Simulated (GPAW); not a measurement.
# Monolayer T-SnS2, strain +1 %: surface electronic structure, part 2 of 2

How far below the vacuum do the levels of monolayer T-SnS2, strain +1 % lie, and where along the normal do they sit? Spin–orbit coupling is left out of the bands unless a step names it.

GPAW 26.7.0; DFT, PBEsol, PAW datasets of GPAW, plane waves, scalar-relativistic.

So far, gap on the k-mesh (eV): step 2 (relaxing the atoms) 1.56.

### 3. Bands by layer

The main run: bands along the zone's path, the DOS and the planar potential.

The input, run.py:

```python
import json
import numpy as np
from ase import Atoms
from ase.parallel import paropen
from gpaw import GPAW, PW, FermiDirac, Mixer, MixerDif, setup_paths

setup_paths.insert(0, '.')
atoms = Atoms(['S', 'Sn', 'S'],
              cell=[[3.67539, 0.0, 0.0], [-1.837695, 3.182981, 0.0], [0.0, 0.0, 17.934]],
              scaled_positions=[[0.333333, 0.666667, 0.581524], [-0.0, -0.0, 0.5], [0.666667, 0.333333, 0.418476]],
              pbc=(True, True, True))
params = dict(mode=PW(420),
              xc='PBEsol',
              kpts={'size': (12, 12, 1), 'gamma': True},
              occupations=FermiDirac(0.02),
              nbands=-8,
              maxiter=200,
              txt='gs.txt',
              mixer=Mixer(0.05, 8, 80))
atoms.calc = calc = GPAW(**params)
atoms.get_potential_energy()
ef = calc.get_fermi_level()
nk, ns = len(calc.get_ibz_k_points()), calc.get_number_of_spins()
out = dict(free=atoms.get_potential_energy(force_consistent=True), ef=ef, nel=calc.get_number_of_electrons(), cell=atoms.cell[:], frac=atoms.get_scaled_positions(wrap=False),
           eig=[[calc.get_eigenvalues(k, s) for k in range(nk)] for s in range(ns)], forces=atoms.get_forces(apply_constraint=False))
out['v'] = calc.get_electrostatic_potential().mean(axis=(0, 1))
out['site_potential'] = calc.get_atomic_electrostatic_potentials()
dos = calc.dos(shift_fermi_level=False)
e = ef + np.arange(-30, 12, 0.05)
out['e'], out['dos'] = e - ef, dos.raw_dos(e, width=0.12)
kpts = [[0.333333, 0.333333, 0.0], [0.316667, 0.316667, 0.0], [0.3, 0.3, 0.0], [0.283333, 0.283333, 0.0], ..., [0.35, 0.3, 0.0]]  # list cut here
bands = calc.fixed_density(kpts=kpts, symmetry='off', txt='bands.txt', convergence={'bands': -2})
out['band_e'] = [[bands.get_eigenvalues(k, s) for k in range(len(kpts))] for s in range(ns)]
bands.write('bands.gpw', mode='all')
with paropen('out.json', 'w') as f:
    json.dump(out, f, default=lambda a: a.tolist())
```

Launch:

```
$ gpaw-setup -f PBEsol S > setup.log
$ gpaw-setup -f PBEsol Sn > setup.log
$ OMP_NUM_THREADS=1 mpirun -n 2 gpaw python run.py > run.log
```

Numbers of over 12 decimals in the logs are rounded to 6 here.

The program printed:

```text
__  _  _
 | _ |_)|_||  |
 |__||  | ||/\| - 26.7.0

units:  Angstrom and eV
cores:  2
OpenMP: True

Versions:

Paths:
        _gpaw.cpython-312-x86_64-linux-gnu.so

Git-hashes:

OMP_NUM_THREADS: 1

Environment variables:
  GPAW_CPUPY:          False
  GPAW_DEBUG:          False
  GPAW_MPI_BACKEND:    cgpaw
  GPAW_MPI_OPTIONS:    None
  GPAW_NO_C_EXTENSION: False
  GPAW_NO_GPU_MPI:     False
  GPAW_TRACE:          False
  GPAW_USE_GPUS:       False

Input parameters:
  mode=PW(ecut=420.0),
  kpts=MonkhorstPack(size=(12, 12, 1), gamma=True),
  maxiter=200,
  mixer=Pulay(name='pulay', nmaxold=8, beta=0.05, weight=80, sigma=0.015, g_ss=None),
  nbands=-8,
  occupations=Occupations(name='fermi-dirac', width=0.02, fixmagmom=False),
  xc=XC(name='PBEsol')

Diagonalizing LCAO Hamiltonian
Converting LCAO to pw mode

        S

       Sn
            S

Atoms  # Å, Bohr magnetons
|   | symbol |         x |        y |         z |    initial magnetic moments |
|---|--------|-----------|----------|-----------|-----------------------------|
| 0 |      S | -0.000002 | 2.121988 | 10.429051 | ( 0.0000,  0.0000,  0.0000) |
| 1 |     Sn |  0.000000 | 0.000000 |  8.967000 | ( 0.0000,  0.0000,  0.0000) |
| 2 |      S |  1.837697 | 1.060993 |  7.504949 | ( 0.0000,  0.0000,  0.0000) |

Unit cell  # Å
| periodic |         x |        y |         z |   lengths |     angles |
|----------|-----------|----------|-----------|-----------|------------|
|      yes |  3.675390 | 0.000000 |  0.000000 |  3.675390 |  90.000000 |
|      yes | -1.837695 | 3.182981 |  0.000000 |  3.675390 |  90.000000 |
|      yes |  0.000000 | 0.000000 | 17.934000 | 17.934000 | 120.000001 |

Number of symmetries: 2
Symmetry operations  # r_c * U_cc + t_c -> r_c
|   | kind |            matrix            |
|---|------|------------------------------|
| 0 |  E   |  1, 0, 0,  0, 1, 0,  0, 0, 1 |
| 1 |  i   | -1, 0, 0,  0,-1, 0,  0, 0,-1 |

BZ-sampling:
  Number of BZ points: 144
  Number of IBZ points: 74

  Monkhorst-Pack size: [12, 12, 1]
  Monkhorst-Pack shift: [0.041667, 0.041667, 0.0]

K-points  # in reciprocal-cell coordinates
|     |                                coordinates |     weight |
|-----|--------------------------------------------|------------|
|   0 | ( -0.00000000,  -0.00000000,   0.00000000) | 0.00694444 |
|   1 | ( -0.00000000,   0.08333333,   0.00000000) | 0.01388889 |
|   2 | ( -0.00000000,   0.16666667,   0.00000000) | 0.01388889 |
|   3 | ( -0.00000000,   0.25000000,   0.00000000) | 0.01388889 |
|   4 | ( -0.00000000,   0.33333333,   0.00000000) | 0.01388889 |
|   5 | ( -0.00000000,   0.41666667,   0.00000000) | 0.01388889 |
|   6 | ( -0.00000000,   0.50000000,   0.00000000) | 0.00694444 |
|   7 | (  0.08333333,  -0.41666667,   0.00000000) | 0.01388889 |
|   8 | (  0.08333333,  -0.33333333,   0.00000000) | 0.01388889 |
|   9 | (  0.08333333,  -0.25000000,   0.00000000) | 0.01388889 |
| ... |                                            |            |
|  73 | (  0.50000000,   0.50000000,   0.00000000) | 0.00694444 |

Plane wave coefficients: 4128
Cutoff: 420.0 eV

Spin-components: 1 (collinear spins)
Bands:           21
Projectors:      16
Spin-degeneracy: 2
Datatype:        complex128

  Storage: CPU
  Wave functions: 102_315_360 bytes (51_157_680 per core)
  Projectors: 112_059_680 bytes (56_029_840 per core)

Parallelization:
  kpt:    2
  domain: 1
  band:   1

Density:
  Valence electrons: 26.0
  Components: 1
  Grid points: [18 18 90]
  Charge: 0.0  # |e|

Potential:
  Grid points: [18 18 90]

species:
  S:
    name:    Sulfur
    Z:       16.0
    valence: 6
    core:    10
    charge:  0.0  # [|e|]
    compensation charges:
      type: gauss
      rc: 0.24  # [Å]
      lmax: 2
    cutoffs:
      filter: 1.77  # [Å]
      core: 1.66  # [Å]
    projectors
    | kind |    occ | energy [eV] | rcut [Å] |
    |------|--------|-------------|----------|
    |   3s |  2.000 |     -17.192 |    0.974 |
    |   3p |  4.000 |      -6.978 |    0.979 |
    |    s |        |      10.020 |    0.974 |
    |    p |        |      20.234 |    0.979 |
    |    d |        |       0.000 |    0.900 |

    Using partial waves for S as LCAO basis

  Sn:
    name:    Tin
    Z:       50.0
    valence: 14
    core:    36
    charge:  0.0  # [|e|]
    compensation charges:
      type: gauss
      rc: 0.38  # [Å]
      lmax: 2
    cutoffs:
      filter: 2.23  # [Å]
      core: 2.35  # [Å]
    projectors
    | kind |    occ | energy [eV] | rcut [Å] |
    |------|--------|-------------|----------|
    |   5s |  2.000 |     -10.584 |    1.201 |
    |   5p |  2.000 |      -3.711 |    1.270 |
    |   4d | 10.000 |     -25.798 |    1.185 |
    |    s |        |      16.628 |    1.201 |
    |    p |        |      23.501 |    1.270 |
    |    d |        |       1.413 |    1.185 |

    Using partial waves for Sn as LCAO basis

Reference energy: -189616.302005  # eV

eigensolver:
  PPCG
  Converge bands: occupied
  niter=2

density mixing:
  Pulay-Mixer
  Linear mixing parameters: 0.05
  Old densities: 8
  Fourier metric: weight=80, sigma=0.015

occupation numbers:
  Fermi-Dirac:
    width: 0.0200  # eV

poisson solver:
  ecut: 3360.0  # eV

xc functional:
  name: PBEsol with 2 nearest neighbor stencil

Initialization done in: 3.690 s

convergence criteria:
- Maximum [total energy] change in last 3 cyles: 0.0005 eV / valence electron
- Maximum integral of absolute [dens]ity change: 0.0001 electrons / valence electron
- Maximum integral of absolute [eigenst]ate change: 4e-08 eV^2 / valence electron
maximum number of iterations: 200

SCF iterations
|iter     |     time |      energy | eigst |  dens |
|---------|----------|-------------|-------|-------|
|iter:   1|          |  -14.775594 | +0.14 |       |
|iter:   2|          |  -14.697718 | -1.54 | -1.16 |
|iter:   3|          |  -14.383798 | -1.87 | -1.20 |
|iter:   4|          |  -14.357795 | -2.47 | -1.45 |
|iter:   5|          |  -14.341119 | -2.57 | -1.59 |
|iter:   6|          |  -14.350498 | -2.72 | -1.93 |
|iter:   7|          |  -14.336984 | -3.08 | -2.05 |
|iter:   8|          |  -14.337048 | -4.61 | -2.99 |
|iter:   9|          |  -14.337050c| -5.35 | -3.06 |
|iter:  10|          |  -14.337036c| -5.70 | -3.39 |
|iter:  11|          |  -14.337040c| -6.50 | -3.80 |
|iter:  12|          |  -14.337041c| -7.50c| -4.24c|

Converged in 12 steps
SCF loop duration: 55.860 s (4.655 s/step)
Energy contributions relative to reference atoms: (reference = -189616.302005)

Energy contributions:
  Kinetic:          18.560579
  Coulomb:         -17.398437
  Zero:              0.063047
  External:          0.000000
  Xc:              -15.562230
  Entropy:          -0.000000
  Spinorbit:         0.000000
  ----------------------------
  Free energy:     -14.337041
  Extrapolated:    -14.337041

dipole moment: (-6.121034, -10.601941, 0.000014)  # |e|*Ang

Fermi level: -2.196
Eigenvalues  # (at kpt = [-0.000, -0.000, 0.000])
| band index |      eig [eV] | occ [0-2] |
|------------|---------------|-----------|
|          0 |       -23.846 |     2.000 |
|        ... |               |           |
|          5 |       -16.626 |     2.000 |
|          6 |       -14.813 |     2.000 |
|          7 |        -8.018 |     2.000 |
|          8 |        -3.956 |     2.000 |
|          9 |        -3.697 |     2.000 |
|         10 |        -3.697 |     2.000 |
|         11 |        -3.298 |     2.000 |
|         12 |        -3.298 |     2.000 |
|         13 |        -0.801 |     0.000 |
|         14 |         0.491 |     0.000 |
|         15 |         2.160 |     0.000 |
|         16 |         2.160 |     0.000 |
|         17 |         3.236 |     0.000 |
|         18 |         3.396 |     0.000 |
|         19 |         4.286 |     0.000 |
|         20 |         5.613 |     0.000 |

Gap: 1.565 eV
Transition (v -> c):
  (s=0, k=22, n=12, [0.17, -0.17, 0.00]) -> (s=0, k=6, n=13, [-0.00, 0.50, 0.00])
Direct/indirect transitions are different
Direct gap: 1.805 eV
Transition at: (s=0, k=6, n=12, [-0.00, 0.50, 0.00])

Forces  # eV/Ang
|        x |        y |        z |
|----------|----------|----------|
| -0.00000 |  0.00001 |  0.00107 |  # S    0
|  0.00000 |  0.00000 |  0.00000 |  # Sn   1
|  0.00000 | -0.00001 | -0.00107 |  # S    2

Force computation time: 0.260  # s

timing:  # [seconds]
  Total:  106.111  # ━━━━━━━━━━━━━━━━━━━━━━━━━━━━━━━━━━━━━━━━━━━━━━━━━━━━━━━━
  Init:     3.082  # ━╸
  SCF:     55.860  # ━━━━━━━━━━━━━━━━━━━━━━━━━━━━━╸
  Forces:   0.260  #

Max RSS: 358.973  # MiB
```

Run time: 1.8 min. Hardware: 2 MPI ranks of Intel Xeon at 2.80GHz (Skylake/Cascade Lake), shared host; 3.5 min of CPU time.

This step gave:

```yaml
free_energy: -14.34 eV
fermi_energy: -2.196 eV
gap_on_the_k_mesh: 1.565 eV
ionisation_potential_upper_face: 6.826 eV
upper_vacuum_level_less_the_lowest_empty_level_kohn_sham_affinity: 5.261 eV
ionisation_potential_lower_face: 6.826 eV
```

A(k,E), total over k along the path and E. Zero: valence-band maximum.

Values in eV⁻¹, 12 rows by 16 columns, each cell a mean:
```
1.2 1.0 1.1 1.9 1.7 1.5 1.8 1.6 1.8 1.2 0.8 0.9 0.4 0.6 1.6 1.3
0.0 0.0 0.0 0.1 0.8 1.1 0.2 0.6 0.9 0.9 0.8 0.9 0.9 0.4 0.0 0.0
0.1 0.1 0.1 0.2 0.5 0.4 0.9 0.7 0.2 0.1 0.0 0.0 0.0 0.0 0.0 0.1
0.9 0.9 0.8 0.7 0.5 0.8 0.9 0.8 0.7 0.9 0.7 0.1 0.0 0.4 1.0 0.8
0.0 0.0 0.0 0.0 0.0 0.0 0.1 0.0 0.0 0.0 0.2 0.8 0.8 0.5 0.0 0.0
0.1 0.2 0.6 0.3 0.3 1.0 1.6 1.2 0.8 0.9 0.8 0.8 0.5 0.2 0.1 0.1
1.7 1.5 1.1 2.2 2.7 3.0 2.7 2.9 2.6 1.2 1.0 1.2 1.4 1.6 1.7 1.7
0.1 0.4 0.9 0.4 1.5 0.7 0.1 0.2 1.0 1.5 1.7 1.8 1.6 1.1 0.4 0.1
1.4 1.3 1.1 1.6 0.4 0.0 0.0 0.0 0.1 0.9 0.3 0.1 0.2 0.8 1.4 1.4
1.3 0.9 0.6 0.1 0.0 0.1 0.1 0.1 0.0 0.0 0.7 0.9 0.8 0.8 1.0 1.4
0.0 0.0 0.1 0.7 0.9 0.9 0.8 0.9 0.9 0.8 0.2 0.0 0.1 0.0 0.0 0.0
0.1 0.7 0.9 0.2 0.0 0.0 0.0 0.0 0.0 0.0 0.7 0.8 0.7 0.5 0.2 0.1
```
Columns: k along the path (Å⁻¹) from 0 to 2.70; rows upwards: E (eV) from -6.70 to 6.20.

A(k,E), top over k along the path and E. Zero: valence-band maximum.

Values in eV⁻¹, 12 rows by 16 columns, each cell a mean:
```
0.30 0.25 0.28 0.47 0.43 0.30 0.34 0.31 0.39 0.30 0.22 0.28 0.13 0.17 0.40 0.33
0.01 0.01 0.01 0.02 0.20 0.25 0.04 0.13 0.22 0.21 0.22 0.23 0.25 0.12 0.01 0.01
0.02 0.02 0.02 0.05 0.12 0.09 0.21 0.16 0.05 0.02 0.01 0.01 0.01 0.01 0.01 0.02
0.28 0.28 0.22 0.19 0.12 0.17 0.18 0.17 0.16 0.21 0.18 0.03 0.01 0.12 0.28 0.26
0.01 0.01 0.01 0.01 0.01 0.01 0.02 0.01 0.01 0.01 0.05 0.21 0.21 0.13 0.01 0.01
0.03 0.08 0.19 0.09 0.09 0.36 0.57 0.43 0.28 0.34 0.31 0.31 0.19 0.06 0.03 0.03
0.59 0.53 0.38 0.75 0.91 0.94 0.85 0.90 0.81 0.37 0.31 0.39 0.46 0.56 0.59 0.58
0.02 0.13 0.29 0.14 0.42 0.19 0.02 0.06 0.29 0.46 0.50 0.51 0.45 0.32 0.14 0.02
0.43 0.39 0.31 0.43 0.10 0.01 0.01 0.01 0.04 0.23 0.10 0.03 0.04 0.21 0.38 0.43
0.36 0.26 0.18 0.02 0.01 0.02 0.02 0.02 0.01 0.01 0.19 0.25 0.23 0.24 0.29 0.38
0.01 0.01 0.01 0.16 0.25 0.26 0.25 0.27 0.24 0.20 0.05 0.01 0.02 0.01 0.01 0.01
0.01 0.11 0.17 0.05 0.01 0.00 0.00 0.00 0.00 0.01 0.16 0.16 0.14 0.09 0.03 0.01
```
Columns: k along the path (Å⁻¹) from 0 to 2.70; rows upwards: E (eV) from -6.70 to 6.20.

A(k,E), middle over k along the path and E. Zero: valence-band maximum.

Ten even steps from '_' (0.00 eV⁻¹) to '@' (1.59 eV⁻¹), each cell a mean:
```
++--==--::::--------::________--**==::::::::::..____==**++**
________..----==----**%%@@%%##==..________________..________
________________::::__________..::::::..::..::::..__________
____________________::______::..____________________________
______________________..::::________________________________
::::::::::::--------::______..::::::____________________..::
______________________::--::..____..--..____________::--..__
______________________________________..----::::::::________
______________________________________________..____________
____________________________________________________________
________..__________........________________________________
::::..______..::----::======--::..::....::::::::::::::::::::
______..__......__..--______::::--..________________________
________....____::--__________::__::----::........__________
____....____..==::______________::______::--------::::..____
....__..------..__________________::..____________::::......
++++--....::________________________..::______________--++++
____....________________________________..::::....::::::____
________________..::----------::..__________________________
____________::--::______________::--::______________________
________..--..________________________==..__________________
____--==::______________________________..------::::..______
```
Columns: k along the path (Å⁻¹) from 0 to 2.70; rows upwards: E (eV) from -6.70 to 6.20.

Peaks of A(k,E) at the labelled points: for each region the eleven nearest the zero at most, each over 6 % of that point's highest, and the highest may be left out; weight and spread sum the levels within three half widths or 0.3 eV, so near peaks share levels. Peaks of the spectral function, the first 40 of 60 rows:

```tsv
point	weight on	E (eV)	A (1/eV)	weight near the peak	rms spread of levels (eV)
K	total	-3.56	12.42	2	0
K	total	-3.14	6.54	1	0
K	total	-0.58	12.7	2	0
K	total	2.74	6.327	1	0
K	total	6.22	12.71	2	0
K	top	-3.56	3.372	0.542	0
K	top	-3.14	2.156	0.331	0
K	top	-0.58	4.337	0.683	0
K	top	2.74	1.975	0.312	0
K	top	6.22	3.251	0.511	0
K	middle	-3.56	3.592	0.581	0
K	middle	-3.14	0.718	0.105	0
K	middle	-0.58	1.965	0.309	0
K	middle	2.74	1.896	0.3	0
K	middle	6.22	4.74	0.746	0
Γ	total	-4.82	6.359	1	0
Γ	total	-0.76	6.902	3	0.122
Γ	total	-0.5	13.16	3	0.122
Γ	total	-0.1	12.94	2	0
Γ	total	2.4	6.316	1	0
Γ	total	3.68	6.29	1	0
Γ	total	5.36	12.69	2	0
Γ	top	-4.82	1.885	0.296	0
Γ	top	-0.76	2.149	0.944	0.122
Γ	top	-0.5	4.172	0.944	0.122
Γ	top	-0.1	4.544	0.704	0
Γ	top	2.4	1.284	0.203	0
Γ	top	3.68	1.466	0.233	0
Γ	top	5.36	2.219	0.349	0
Γ	middle	-4.82	2.193	0.345	0
Γ	middle	-0.76	1.236	0.502	0.125
Γ	middle	-0.5	2.103	0.502	0.125
Γ	middle	-0.1	1.356	0.207	0
Γ	middle	2.4	2.013	0.319	0
Γ	middle	3.68	1.572	0.25	0
Γ	middle	5.36	5.947	0.939	0
M	total	-4.34	6.246	1	0
M	total	-2.28	6.503	1	0
M	total	-1.98	6.438	1	0
M	total	-0.44	6.737	2	0.103
```

From the valence-band maximum. The planar mean, electrostatic potential by z:

```tsv
z (Å)	planar mean, electrostatic potential (eV)
0.0	6.83
0.5	6.83
1.0	6.83
1.5	6.83
2.0	6.83
2.5	6.83
3.0	6.83
3.5	6.83
4.0	6.83
4.5	6.82
5.0	6.81
5.5	6.75
6.0	6.47
6.5	5.10
7.0	-0.863
7.5	-12.2
8.0	-5.05
8.5	-8.13
9.0	-15.2
9.5	-6.93
10.0	-5.86
10.5	-11.6
11.0	0.425
11.5	5.42
12.0	6.54
12.5	6.77
13.0	6.81
13.5	6.82
14.0	6.83
14.5	6.83
15.0	6.83
15.5	6.83
16.0	6.83
16.5	6.83
17.0	6.83
17.5	6.83
```

The DOS has structure finer than the step of the table below, so its rows give means over 1 eV, whole bins alone (the curve runs from -22.1 to 7.15 eV). Peaks (eV: height): -20.6: 36.7, -10.9: 5.72, -0.2: 6.63, 6.2: 6.69.

DOS against E, zero at the valence-band maximum; means over each step:

```tsv
E (eV)	DOS (states/eV/cell)
-21	8.28
-20	1.72
-19	0
-18	0
-17	0
-16	0
-15	0
-14	0.0110
-13	0.644
-12	1.15
-11	2.19
-10	0
-9	0
-8	0
-7	0.719
-6	0.735
-5	0.550
-4	1.30
-3	1.54
-2	2.27
-1	2.31
0	2.58
1	0.0133
2	0.806
3	1.18
4	0.126
5	1.39
6	3.40
```

Electrostatic potential energy averaged over the atom's compensation charge by atom:

```tsv
atom	electrostatic potential energy averaged over the atom's compensation charge (eV)
S1	-189
Sn2	-106
S3	-189
```

States with weight above 0.08 nearest the zero at K of the zone, within the window kept, -7.0 to 6.3 eV (levels that the program groups as degenerate share a row):

```tsv
E (eV)	weight, total	weight, top	weight, middle
-6.97	1.00	0.13	0.50
-3.57	2.00	0.54	0.58
-3.15	1.00	0.33	0.10
-0.59	2.00	0.68	0.31
2.74	1.00	0.31	0.30
6.22	2.00	0.51	0.75
```

States with weight above 0.08 nearest the zero at Γ of the zone, within the window kept, -7.0 to 6.3 eV (levels that the program groups as degenerate share a row):

```tsv
E (eV)	weight, total	weight, top	weight, middle
-4.83	1.00	0.30	0.34
-0.77	1.00	0.31	0.18
-0.51	2.00	0.63	0.32
-0.11	2.00	0.70	0.21
2.39	1.00	0.20	0.32
3.68	1.00	0.23	0.25
5.35	2.00	0.35	0.94
```

States with weight above 0.08 nearest the zero at M of the zone, within the window kept, -7.0 to 6.3 eV (levels that the program groups as degenerate share a row):

```tsv
E (eV)	weight, total	weight, top	weight, middle
-6.73	1.00	0.19	0.42
-4.34	1.00	0.29	0.23
-2.29	1.00	0.25	0.27
-1.98	1.00	0.32	0.24
-0.45	1.00	0.31	0.20
-0.24	1.00	0.39	0.05
1.56	1.00	0.26	0.33
4.71	1.00	0.27	0.20
6.29	1.00	0.30	0.25
```

The largest force component on a free atom is 0.001 eV/Å, so the atoms are at rest for these settings too.

### 4. Summary of results

```yaml
ionisation_potential: 6.83 eV
electron_affinity_kohn_sham: 5.26 eV
```

What this shows: The valence top of monolayer T-SnS2, strain +1 % lies 6.83 eV below the vacuum and the lowest empty level 5.26 eV. The gap on the path is indirect, from a point between Γ and M to M. The strain counts from the parent's lattice, not from this functional's own. Spin–orbit coupling is left out, which matters for the heavy atoms here. The affinity uses the Kohn–Sham gap, which is too small, so the true affinity is lower and the true ionisation potential usually higher.

[Logs are printed without paths, hosts, clocks, repeated set-up lines and the standing remarks that a program may print on its own settings, such as how far it seeks lower states.]

[Hosts, paths, dates, database ids (printed as entryN), source tags and the programs' standing remarks are cut or masked in the printed files.]

[Maps of the electrostatic potential energy from the unnamed code leave out the sawtooth potential of an applied field or a dipole correction, so their vacuum need not be flat; work functions include it.]
